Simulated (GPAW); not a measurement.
Two runs on SrCl2 (Fm-3m).

```xyz
3
Lattice="0.0000 3.4883 3.4883 3.4883 0.0000 3.4883 3.4883 3.4884 0.0000" Properties=species:S:1:pos:R:3 pbc="T T T"
Sr    0.0000    0.0000    0.0000
Cl    1.7442    1.7442    1.7442
Cl    5.2325    5.2325    5.2325
```

The cell and positions come from the Crystallography Open Database and are kept as given unless a step says otherwise.

The first (GPAW, G0W0 on LDA, PAW, 4×4×4 mesh, 101 bands, screening to 65 eV, Godby-Needs plasmon pole) moved the gap on the mesh from 4.88 eV to 7.13 eV.

**Question.** What gap does the second give (GPAW, G0W0 on LDA, PAW, 4×4×4 mesh, 101 bands, screening to 65 eV, multipole)?

7.14 eV, that is +0.002 eV from the first. These two treatments agree here; that need not hold for other pole counts or grids.

These stock PAW sets were not made for GW.

In the G0W0 run levels were corrected at 2 k points alone, so a gap called «on the mesh» is the least over those, and an edge elsewhere would be missed.

Wall times in the study that this comes from, which may hold more runs than are used here (GPAW, LDA, SrCl2, 3 atoms, k-mesh 4×4×4, cutoff 450 eV), all on 4 MPI ranks of Arm Neoverse V1, shared host:

| run | bands | screening cutoff | frequencies | wall time |
| --- | --- | --- | --- | --- |
| states at fixed density | 111 | – | – | 17 s |
| G0W0 | 101 | 65 eV | plasmon pole | 27 s |
| G0W0 | 101 | 65 eV | – | 39 s |

Each time is that of one step. Some steps read the files of earlier runs, which need not all be listed here.

[Paths, hosts, dates, memory and timing lines, banners, echoed tables and standing remarks are left out of the program output.]

[Logs are printed without paths, hosts, clocks, repeated set-up lines and the standing remarks that a program may print on its own settings, such as how far it seeks lower states.]

[Runs of the session that timed out or met a known fault of the program may be left out.]

[Hosts, paths, dates, database ids (printed as entryN), source tags and the programs' standing remarks are cut or masked in the printed files.]
